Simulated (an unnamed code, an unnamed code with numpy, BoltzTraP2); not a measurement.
# CdTe: band edges, effective masses and transport, part 2 of 2

How do electrons and holes move in CdTe? Find the band edges, their curvature and the transport coefficients against doping.

unnamed code; DFT LDA, scalar-relativistic, plane waves, PAW.

So far, gap on the ground-state mesh (eV): step 2 (a first look on a coarse mesh) 0.609; step 3 (k-mesh 8×8×8, smearing width 0.02 eV) 0.611.

The database entry behind the starting cell differs from later determinations by our own check (an axis about 1.1 % short against later determinations), so it need not match the best structure at ambient conditions.

### Step 5. Effective masses

Central differences along 13 directions give the curvature at each extremum. Two step lengths are used, which the caption names.

File input.yaml:

```yaml
crystal:
  lattice:
    - [0.0, 3.205, 3.205]
    - [3.205, 0.0, 3.205]
    - [3.205, 3.205, 0.0]
  atoms:
    - { symbol: Cd, position: [0.0, 0.0, 0.0] }
    - { symbol: Te, position: [0.75, 0.75, 0.75] }
kpoints:
  mp_grid: { grid: [8, 8, 8] }
hamiltonian:
  xc: lda
scf:
  occupations: { method: gaussian, width: 0.01 }
  n_extra_bands: 8
output:
  eigenvalues: true
  eigenstates:
    kpoints:
      - [0.0, 0.0, 0.0]
      - [0.0, 0.004080733, 0.004080733]
      - [0.004080733, 0.0, 0.004080733]
      - [0.004080733, 0.004080733, 0.0]
      - [0.002885514, 0.002885514, 0.005771028]
      - [-0.002885514, 0.002885514, 0.0]
      - [0.002885514, 0.005771028, 0.002885514]
      - [-0.002885514, 0.0, 0.002885514]
      [... 98 more points cut here ...]
checkpoint:
  read: start.run
  write: ck
  compress: false
  write_wavefunctions: false
  write_every: 100000
```

Started as:

```sh
dft run input.yaml --threads 4 --pin off --max-ram 9216MiB --backend cpu --events-out ev --progress --plain --runs-dir out
```

Numbers of over 12 decimals in the logs are rounded to 6 here.

What it wrote:

```text
[...]
Crystal: 2 atoms, lattice volume = 65.844 Å³
Basis set: ecut = 420 eV, 1243 PW (Γ)
Bands: 26, of which v1, the nominal top of the filled ones, is band 18 counted from 1 (17 counted from 0)
Symmetry: 24 space group operations
[...]
k-points: 29 of 512 (time reversal used)
[...]
SCF iter   2: F=-14945.810887 eV  HF=-14945.810887 eV  |F-HF|=4.05e-9  |Δ(HF+E_count)|=   1.41e-7  Δρ=2.61e-6  dr2=5.36e-9  ethr=1.06e-10  ⟨swp⟩=5.6  Hψ=2671  notcnv=0
SCF 1 converged in 2 iterations: F = -14945.810887 eV  dr2 = 5.36e-9
[...]
SCF converged after 2 iterations
Free energy (F): -14945.810887 eV
[...]
Internal energy: -14945.810887 eV  (E = F + TS)
E sigma→0 (E₀):  -14945.810887 eV
Fermi energy:    7.922928 eV
[...]
--- Band table (eV; the first three rows and the last of 29) ---
  k-point 0: bands = [... 14 lower, -0.4786, 7.6172, 7.6172, 7.6172, 8.2284, 12.1318, 12.1318, 12.1318, ... 4 higher]
  k-point 1: bands = [... 14 lower, -0.4798, 6.2999, 7.4679, 7.4679, 9.1662, 12.0974, 12.3545, 12.3545, ... 4 higher]
  k-point 2: bands = [... 14 lower, -0.4795, 4.7339, 7.1543, 7.1543, 9.4829, 12.7061, 12.7061, 12.8883, ... 4 higher]
  k-point 28: bands = [... 14 lower, 0.1228, 3.1990, 5.1350, 5.2441, 11.8848, 12.1763, 13.0839, 13.7997, ... 4 higher]
```

It took 2.5 s on 4 threads of Intel Xeon Platinum 8488C (Sapphire Rapids), shared host; peak memory 0.43 GiB.

This step gave:

```
gap                             : 0.6112 eV
least direct gap at the extrema : 0.6112 eV
```

Principal masses from central differences at 0.008 and 0.03 1/Å; none where several bands meet, where no mass tensor could be fitted or where the gap at the point is too small for a parabola. Band extrema:

| band | point | k1 | k2 | k3 | valleys in the zone | degeneracy | E - E_VBM (eV) | direct gap there (eV) | m1 (m_e) | m2 (m_e) | m3 (m_e) | DOS mass of one valley (m_e) | conductivity mass (m_e) | non-parabolicity (1/eV) |
| --- | --- | --- | --- | --- | --- | --- | --- | --- | --- | --- | --- | --- | --- | --- |
| conduction | Γ | 0 | 0 | 0 | 1 | 1 | 0.6112 | 0.6112 | 0.0501 | 0.0501 | 0.0501 | 0.0501 | 0.0501 | 1.6 |
| valence | Γ | 0 | 0 | 0 | 1 | 3 | 0 | 0.6112 | - | - | - | - | - | - |

Cartesian directions of the cell. Directional masses, by row:

| band | point | branch from the edge | offset from the edge (eV) | m along 100 (m_e) | m along 010 (m_e) | m along 001 (m_e) | m along 110 (m_e) | m along 101 (m_e) | m along 011 (m_e) | m along 111 (m_e) |
| --- | --- | --- | --- | --- | --- | --- | --- | --- | --- | --- |
| conduction | Γ | 1 | 0 | 0.0501 | 0.0501 | 0.0501 | 0.0501 | 0.0501 | 0.0501 | 0.0501 |
| valence | Γ | 1 | 0 | 0.48 | 0.48 | 0.48 | 2.49 | 2.49 | 2.49 | 1.04 |
| valence | Γ | 2 | 0 | 0.48 | 0.48 | 0.48 | 0.48 | 0.48 | 0.48 | 1.04 |
| valence | Γ | 3 | 0 | 0.0507 | 0.0507 | 0.0507 | 0.0468 | 0.0468 | 0.0468 | 0.0456 |

The band alignment (eV, zero at the valence-band maximum):

|  | energy (eV) |
| --- | --- |
| conduction Γ | 0.61 |
| valence Γ | 0.00 |
| valence Γ | 0.00 |
| valence Γ | 0.00 |

The refined gap is 0.611 eV, within a few meV of the value on the ground-state mesh. The valence top is threefold here, which spin–orbit coupling would split.

### Step 6. Transport from the interpolated bands

Boltzmann transport with one relaxation time: doping only moves the chemical potential, and τ drops out of the Seebeck and Hall coefficients.

This step: DFT LDA, scalar-relativistic, plane waves, PAW (unnamed code with numpy post-processing).

This step gave:

```
hole density-of-states mass at 300 K     : 1.45 m_e, all valleys
electron density-of-states mass at 300 K : 0.0623 m_e, all valleys; rough where light
gap used                                 : 0.6112 eV
```

Rigid bands, constant relaxation time; rows that the mesh does not resolve are left out; x, y and z agree. Transport, by row:

| T (K) | doping (cm^-3, + holes) | mu - E_VBM (eV) | S x (uV/K) | sigma/tau x (1/(Ω m s)) | kappa_e/tau x (W/(m K s)) | S² sigma/tau x (W/(m K² s)) | R_H, B along z (cm³/C) | Lorenz number (1e-8 V²/K²) | conductivity mass (m_e) | minority/majority carriers | mean S with tau ~ 1/DOS (uV/K) |
| --- | --- | --- | --- | --- | --- | --- | --- | --- | --- | --- | --- |
| 300 | -1.00e21 | 1.855 | -37.7 | 8.49e19 | 6.18e14 | 1.20e11 | -0.00472 | 2.42 | 0.332 | 3.00e-33 | -7 |
| 300 | -3.00e20 | 1.612 | -16.2 | 2.82e19 | 2.18e14 | 7.41e9 | -0.0178 | 2.58 | 0.3 | 1.20e-28 | 15.6 |
| 300 | -1.00e20 | 1.282 | -16.8 | 1.45e19 | 1.06e14 | 4.09e9 | -0.0604 | 2.44 | 0.195 | 1.30e-22 | 5.8 |
| 300 | -3.00e19 | 1.008 | -24.8 | 6.77e18 | 4.90e13 | 4.15e9 | -0.208 | 2.41 | 0.125 | 1.70e-17 | -5 |
| 300 | 1.00e17 | 0.1572 | 758.1 | 5.29e15 | 2.91e10 | 3.04e9 | 78.9 | 1.83 | 0.533 | 9.20e-8 | 702.4 |
| 300 | 1.00e18 | 0.0975 | 559.8 | 5.29e16 | 2.91e11 | 1.66e10 | 7.88 | 1.83 | 0.533 | 9.20e-10 | 504.6 |
| 300 | 3.00e18 | 0.0688 | 465.5 | 1.59e17 | 8.74e11 | 3.44e10 | 2.62 | 1.83 | 0.532 | 1.00e-10 | 410.8 |
| 300 | 1.00e19 | 0.0363 | 362.7 | 5.32e17 | 2.92e12 | 6.99e10 | 0.778 | 1.83 | 0.53 | 8.60e-12 | 310 |
| 300 | 3.00e19 | 0.0043 | 270.5 | 1.61e18 | 8.84e12 | 1.18e11 | 0.252 | 1.83 | 0.525 | 8.30e-13 | 223.2 |
| 300 | 1.00e20 | -0.0389 | 173.2 | 5.48e18 | 3.07e13 | 1.65e11 | 0.071 | 1.87 | 0.514 | 4.70e-14 | 138.5 |
| 300 | 3.00e20 | -0.0997 | 95 | 1.64e19 | 1.03e14 | 1.48e11 | 0.0221 | 2.08 | 0.515 | 1.50e-15 | 68.2 |
| 300 | 1.00e21 | -0.2264 | 46.3 | 5.03e19 | 3.55e14 | 1.08e11 | 0.00599 | 2.35 | 0.561 | 3.30e-18 | 26.7 |
| 600 | -3.00e20 | 1.59 | -43.9 | 2.85e19 | 5.11e14 | 5.51e10 | -0.018 | 2.99 | 0.296 | 2.00e-14 | 26.9 |
| 600 | -1.00e20 | 1.273 | -34.1 | 1.43e19 | 2.10e14 | 1.66e10 | -0.0612 | 2.45 | 0.197 | 2.70e-11 | 9.1 |
| 600 | -3.00e19 | 0.9964 | -52.3 | 6.58e18 | 9.18e13 | 1.80e10 | -0.212 | 2.33 | 0.128 | 1.90e-8 | -10.1 |
| 600 | -1.00e19 | 0.8203 | -89.6 | 2.90e18 | 3.74e13 | 2.32e10 | -0.638 | 2.15 | 0.0974 | 1.70e-6 | -31.5 |
| 600 | -1.00e18 | 0.6134 | -237.1 | 3.61e17 | 4.11e12 | 2.03e10 | -6.37 | 1.9 | 0.0781 | 9.40e-4 | -182.3 |
| 600 | -1.00e17 | 0.4881 | -400.2 | 4.17e16 | 1.16e12 | 6.68e9 | -55.9 | 4.64 | - | 0.096 | -365.8 |
| 600 | 1.00e17 | 0.367 | 240.9 | 9.98e15 | 3.15e12 | 5.80e8 | -75.1 | 52.5 | - | 0.098 | -546.9 |
| 600 | 1.00e18 | 0.2531 | 629.5 | 5.39e16 | 1.13e12 | 2.14e10 | 6.38 | 3.5 | 0.523 | 0.0012 | -20.7 |
| 600 | 3.00e18 | 0.1961 | 545.8 | 1.60e17 | 1.88e12 | 4.78e10 | 2.27 | 1.96 | 0.527 | 1.30e-4 | 389.7 |
| 600 | 1.00e19 | 0.133 | 443.5 | 5.34e17 | 5.71e12 | 1.05e11 | 0.684 | 1.78 | 0.528 | 1.20e-5 | 387.7 |
| 600 | 3.00e19 | 0.0736 | 349.7 | 1.60e18 | 1.71e13 | 1.96e11 | 0.227 | 1.78 | 0.528 | 1.30e-6 | 304.1 |
| 600 | 1.00e20 | 0.0027 | 248.7 | 5.33e18 | 5.84e13 | 3.30e11 | 0.0667 | 1.82 | 0.528 | 9.50e-8 | 206.5 |
| 600 | 3.00e20 | -0.0781 | 162.5 | 1.58e19 | 1.84e14 | 4.17e11 | 0.0214 | 1.95 | 0.535 | 6.70e-9 | 123.5 |
| 600 | 1.00e21 | -0.2163 | 88.7 | 4.96e19 | 6.50e14 | 3.90e11 | 0.00584 | 2.19 | 0.568 | 1.40e-10 | 55.1 |
| 900 | -1.00e20 | 1.255 | -54.4 | 1.40e19 | 3.25e14 | 4.15e10 | -0.0624 | 2.58 | 0.201 | 2.40e-7 | 10.2 |
| 900 | -3.00e19 | 0.9764 | -79.8 | 6.29e18 | 1.28e14 | 4.01e10 | -0.217 | 2.26 | 0.134 | 2.90e-5 | -17.7 |
| 900 | -1.00e19 | 0.7933 | -129.3 | 2.68e18 | 5.00e13 | 4.48e10 | -0.654 | 2.07 | 0.105 | 9.20e-4 | -60.1 |
| 900 | -3.00e18 | 0.6524 | -203.9 | 9.34e17 | 1.95e13 | 3.88e10 | -2.13 | 2.31 | 0.0922 | 0.019 | -141.6 |
| 900 | -1.00e18 | 0.5629 | -254.2 | 3.85e17 | 1.67e13 | 2.49e10 | -5.26 | 4.82 | - | 0.15 | -217.3 |
| 900 | -1.00e17 | 0.4952 | -219.2 | 1.94e17 | 2.52e13 | 9.31e9 | -9.45 | 14.4 | - | 0.81 | -283.3 |
| 900 | 1.00e17 | 0.4787 | -181.5 | 1.68e17 | 2.84e13 | 5.54e9 | -10.2 | 18.8 | - | 0.81 | -300.1 |
| 900 | 1.00e18 | 0.4159 | 112.1 | 1.27e17 | 3.70e13 | 1.59e9 | -7.3 | 32.5 | - | 0.17 | -360.1 |
| 900 | 3.00e18 | 0.3425 | 443.4 | 1.85e17 | 2.73e13 | 3.64e10 | -0.0482 | 16.4 | 0.469 | 0.025 | -385 |
| 900 | 1.00e19 | 0.2503 | 478.2 | 5.27e17 | 1.70e13 | 1.20e11 | 0.56 | 3.6 | 0.536 | 0.0024 | -110.8 |
| 900 | 3.00e19 | 0.1632 | 398.9 | 1.55e18 | 2.81e13 | 2.47e11 | 0.21 | 2.01 | 0.544 | 2.60e-4 | 233.7 |
| 900 | 1.00e20 | 0.0629 | 298.7 | 5.15e18 | 8.60e13 | 4.60e11 | 0.0631 | 1.85 | 0.547 | 2.10e-5 | 240.6 |
| 900 | 3.00e20 | -0.0417 | 209.8 | 1.52e19 | 2.62e14 | 6.71e11 | 0.0205 | 1.91 | 0.554 | 1.90e-6 | 162.9 |
| 900 | 1.00e21 | -0.1981 | 125.4 | 4.85e19 | 9.10e14 | 7.63e11 | 0.00566 | 2.08 | 0.581 | 7.40e-8 | 82.5 |

Mean of the diagonal. Table of Seebeck coefficient by p-type doping:

| p-type doping (cm^-3) | 300 K (μV/K) | 600 K (μV/K) | 900 K (μV/K) |
| --- | --- | --- | --- |
| 1.0e17 | 758 | 241 | -182 |
| 1.0e18 | 560 | 630 | 112 |
| 3.0e18 | 466 | 546 | 443 |
| 1.0e19 | 363 | 444 | 478 |
| 3.0e19 | 270 | 350 | 399 |
| 1.0e20 | 173 | 249 | 299 |
| 3.0e20 | 95 | 162 | 210 |
| 1.0e21 | 46.3 | 88.7 | 125 |

Density of states against energy, zero at the valence-band maximum; read off at these points:

energy (eV), density of states (states/eV/cell) and a bar:
```
    -1.50       1.98 #############################
    -1.40       1.99 #############################
    -1.34       2.07 ##############################
    -1.30       2.03 #############################
    -1.20       1.92 ############################
    -1.10       1.92 ############################
    -1.00       1.98 #############################
    -0.90       1.88 ###########################
    -0.80       1.55 #######################
    -0.70       1.18 #################
    -0.60       1.03 ###############
    -0.50       0.85 ############
    -0.40       0.69 ##########
    -0.30       0.56 ########
    -0.20       0.41 ######
    -0.10       0.29 ####
     0.00       0.02 
     0.10       0.00 
     0.20       0.00 
     0.30       0.00 
     0.40       0.00 
     0.50       0.00 
     0.60       0.00 
     0.70       0.00 
     0.80       0.01 
     0.90       0.01 
     1.00       0.01 
     1.10       0.01 
     1.20       0.02 
     1.30       0.03 
     1.40       0.03 
     1.50       0.03 
     1.60       0.07 #
     1.70       0.14 ##
     1.80       0.26 ####
     1.90       0.41 ######
     2.00       0.48 #######
     2.10       0.52 ########
```

The hot, lightly doped rows show conduction by both carriers. Its onset is set by the gap, which a semilocal level does not get right.

Settings: bands on 18×18×18 points, 1247 star functions (5 a point), sums on 108×108×108; no shift of the gap.

The thermal density-of-states mass of electrons, 0.062 mₑ, differs from 0.050 mₑ from the curvature and the valley count: the sum on the mesh is rough for so light a band.

### Step 7. The same bands in BoltzTraP2

BoltzTraP2 reads the same dense bands, as an independent check.

This step: DFT LDA, scalar-relativistic, plane waves, PAW; rigid bands, constant relaxation time (BoltzTraP2 26.3.1).

Started as:

```sh
btp2 -vv -n 4 interpolate -m 3 -e -0.1 -E 0.1 boltztrap.boltztrap
btp2 -vv -n 4 integrate interpolation.bt2 200:900:200
```

What it wrote:

```text
[... loader messages cut ...]
INFO    │ successfully loaded a VASP calculation
INFO    │ Fermi energy: 0.291162
INFO    │ Number of independent second-order linear response tensors: 1
INFO    │ Nvalence (before BANDANA) = 36.0
INFO    │ BANDANA output
INFO    │ 15 0.107776 0.279928 True
INFO    │ 16 0.177044 0.279928 True
INFO    │ 17 0.193088 0.279928 True
INFO    │ 18 0.302390 0.433381 True
INFO    │ 19 0.373750 0.469660 True
INFO    │ Nvalence (after BANDANA chops off low and high lying bands) = 6.0
INFO    │ there are 195 irreducible k points in the input
INFO    │ 585 irreducible k points have been requested
INFO    │ 48 unique rotations
INFO    │ 28080 total k points in the sphere
INFO    │ 729 irreducible k points have been generated
INFO    │ the interpolation took 0.201 s
INFO    │ about to save the results to <dir>
INFO    │ saving the results took 0.0421 s
INFO    │ successfully loaded a BT2 calculation
INFO    │ Fermi energy: 0.291162
INFO    │ sucessfully loaded interpolation.bt2
INFO    │ rebuilding the bands took 0.311 s
INFO    │ computing the DOS took 0.164 s
INFO    │ smoothing the DOS took 0.000716 s
INFO    │ Temperatures: [200. 400. 600. 800.]
INFO    │ Fermi level from DFT: 0.291162
INFO    │ Refined Fermi level: 0.291204
INFO    │ Intrinsic chemical potential for each T: [0.29120372 0.29120372 0.29120372 0.29705995]
INFO    │ Chemical potentials: [0.13118624 0.13150279 0.13181934 0.1321359  0.13245245 0.132769
INFO    │  ...
INFO    │ computing the FD moments took 0.444 s
INFO    │ trace output file: interpolation.trace
INFO    │ conductivity/seebeck output file: interpolation.condtens
INFO    │ Hall coefficient output file: interpolation.halltens
INFO    │ JSON output file: interpolation.btj
```

The job ended after 4.7 s (4 threads; peak memory 0.5 GiB).

Resolved: 1.6 or more steps of the interpolation mesh to the thermal or Fermi wavevector, and some 400 points in the thermal shell; interpolated between the rows of .condtens and .halltens to the stated doping; x, y and z agree. Transport, by row, the first 40 of 48 rows:

| T (K) | doping (cm^-3, + holes) | mu - E_VBM (eV) | S x (uV/K) | sigma/tau x (1/(Ω m s)) | kappa_e/tau x (W/(m K s)) | R_H xyz, B along z (cm³/C) | resolved by the mesh |
| --- | --- | --- | --- | --- | --- | --- | --- |
| 200 | -1.00e21 | 1.856 | 4.1 | 7.95e19 | 4.13e14 | -0.00513 | no |
| 200 | -3.00e20 | 1.616 | -23.2 | 3.06e19 | 1.27e14 | -0.0178 | no |
| 200 | -1.00e20 | 1.282 | 24.3 | 1.81e19 | 5.20e13 | -0.0519 | no |
| 200 | -3.00e19 | 1.027 | -109.3 | 7.22e18 | 1.89e13 | -0.181 | no |
| 200 | -1.00e19 | 0.8512 | -42.7 | 3.59e18 | 1.55e13 | -0.537 | no |
| 200 | -1.00e18 | 0.6766 | -179.7 | 6.92e17 | 5.80e11 | -3.58 | no |
| 200 | 1.00e18 | 0.0541 | 515.6 | 4.58e16 | 2.03e11 | 5.2 | no |
| 200 | 1.00e19 | 0.0121 | 321.8 | 4.65e17 | 2.03e12 | 0.522 | no |
| 200 | 3.00e19 | -0.0116 | 235.5 | 1.44e18 | 6.05e12 | 0.175 | no |
| 200 | 1.00e20 | -0.0471 | 142.3 | 5.43e18 | 2.06e13 | 0.0565 | no |
| 200 | 3.00e20 | -0.1036 | 69.2 | 1.74e19 | 7.33e13 | 0.0293 | no |
| 200 | 1.00e21 | -0.2274 | 29.1 | 4.94e19 | 2.39e14 | 0.0053 | no |
| 400 | -1.00e21 | 1.851 | -43.7 | 8.30e19 | 8.51e14 | -0.0048 | yes |
| 400 | -3.00e20 | 1.607 | -30.9 | 2.83e19 | 3.00e14 | -0.0181 | no |
| 400 | -1.00e20 | 1.281 | -19 | 1.51e19 | 1.33e14 | -0.0593 | no |
| 400 | -3.00e19 | 1.009 | -67.7 | 6.10e18 | 6.74e13 | -0.223 | no |
| 400 | -1.00e19 | 0.8372 | -94.1 | 3.10e18 | 2.39e13 | -0.597 | no |
| 400 | -1.00e18 | 0.6458 | -200.5 | 4.49e17 | 1.64e12 | -5.35 | no |
| 400 | 1.00e18 | 0.1467 | 599.1 | 5.24e16 | 3.65e11 | 6.43 | yes |
| 400 | 1.00e19 | 0.0658 | 401.2 | 5.27e17 | 3.67e12 | 0.646 | yes |
| 400 | 3.00e19 | 0.0248 | 307.3 | 1.60e18 | 1.11e13 | 0.218 | yes |
| 400 | 1.00e20 | -0.0275 | 205.9 | 5.46e18 | 3.88e13 | 0.0684 | yes |
| 400 | 3.00e20 | -0.0944 | 119.7 | 1.65e19 | 1.29e14 | 0.0241 | no |
| 400 | 1.00e21 | -0.2235 | 61.7 | 4.96e19 | 4.65e14 | 0.00568 | no |
| 600 | -1.00e21 | 1.843 | -65.9 | 8.35e19 | 1.20e15 | -0.0047 | yes |
| 600 | -3.00e20 | 1.59 | -45.5 | 2.84e19 | 5.12e14 | -0.0181 | yes |
| 600 | -1.00e20 | 1.274 | -36.1 | 1.45e19 | 2.05e14 | -0.0607 | no |
| 600 | -3.00e19 | 0.9966 | -57.3 | 6.38e18 | 9.60e13 | -0.217 | no |
| 600 | -1.00e19 | 0.8213 | -102.3 | 2.89e18 | 3.53e13 | -0.632 | no |
| 600 | -1.00e18 | 0.6121 | -237.1 | 3.76e17 | 3.50e12 | -6.09 | no |
| 600 | 1.00e18 | 0.2533 | 631.3 | 5.38e16 | 1.13e12 | 6.13 | yes |
| 600 | 1.00e19 | 0.1332 | 445.4 | 5.33e17 | 5.58e12 | 0.662 | yes |
| 600 | 3.00e19 | 0.0738 | 351.4 | 1.60e18 | 1.68e13 | 0.222 | yes |
| 600 | 1.00e20 | 0.0028 | 249.4 | 5.37e18 | 5.75e13 | 0.0672 | yes |
| 600 | 3.00e20 | -0.078 | 161.6 | 1.60e19 | 1.84e14 | 0.0221 | no |
| 600 | 1.00e21 | -0.2161 | 89 | 4.95e19 | 6.54e14 | 0.00576 | yes |
| 800 | -1.00e21 | 1.832 | -81.1 | 8.26e19 | 1.56e15 | -0.00469 | yes |
| 800 | -3.00e20 | 1.569 | -63.9 | 2.87e19 | 7.43e14 | -0.0182 | yes |
| 800 | -1.00e20 | 1.264 | -49.2 | 1.41e19 | 2.82e14 | -0.0618 | no |
| 800 | -3.00e19 | 0.9838 | -70.1 | 6.35e18 | 1.18e14 | -0.217 | no |

Where its mesh resolves the carriers it lies within 2 µV/K of the own sums, in the mean over directions.

### Step 8. What came out

```yaml
gap: 0.611 eV, direct
valence_band_maximum: Γ
conduction_band_minimum: Γ
electron_masses_m: 0.0501, 0.0501, 0.0501
hole_masses_along_100_from_the_top_branch_down_m: 0.48, 0.48, 0.0507
hole_masses_along_111_from_the_top_branch_down_m: 1.04, 1.04, 0.0456
seebeck_coefficient_at_300_k_p_type_1e19_cm_minus3_x_y_z: 363, 363, 363 µV/K
```

What this shows: CdTe has a direct gap of 0.61 eV at this level, from Γ to Γ, with conductivity masses of 0.050 mₑ (from the curvature) for electrons and 0.53 mₑ (thermal average) for holes. The conduction valley is nearly isotropic. It turns non-parabolic quickly (1.6 per eV), so the mass rises with filling. The valence top is 3-fold degenerate, so holes have several branches whose masses depend on direction. Spin–orbit coupling, left out here, would split a branch off, which lowers the hole density of states and the p-type Seebeck coefficient. At 1e20 cm⁻³ and 300 K the power factor over τ is larger for holes, by a factor of 40; equal relaxation times are assumed, which favours heavy bands. At low doping and high temperature, carriers excited across this gap cut the Seebeck coefficient and raise the Lorenz number. BoltzTraP2 and the finer own interpolation differ by 2 µV/K in the median over 6 shared points, 2 at most. In a two-band k·p picture mₑ/m* = 1 + E_P/E_g, which gives a Kane energy of 12 eV: the mass scales with the gap, so a level that opens the gap makes the electrons heavier. Between 1e17 and 1e18 cm⁻³ the Seebeck coefficient of holes falls by 198 µV/K, the (k/e) ln 10 = 198 µV/K a decade of a non-degenerate gas. The Lorenz number goes from 1.83 there (1.86 for one parabolic band at constant τ) to 2.35 at 1e21 cm⁻³, near the degenerate limit of 2.44, in 1e-8 V²/K². Semilocal functionals usually give gaps that are too small, and light masses that are too light along with them. Spin–orbit coupling is left out, which can shift and split bands of the heavier elements.

[Launcher and loader lines and one remark on files are left out of these logs.]

[Logs are printed without paths, hosts, clocks, repeated set-up lines and the standing remarks that a program may print on its own settings, such as how far it seeks lower states.]

[Hosts, paths, dates, database ids (printed as entryN), source tags and the programs' standing remarks are cut or masked in the printed files.]
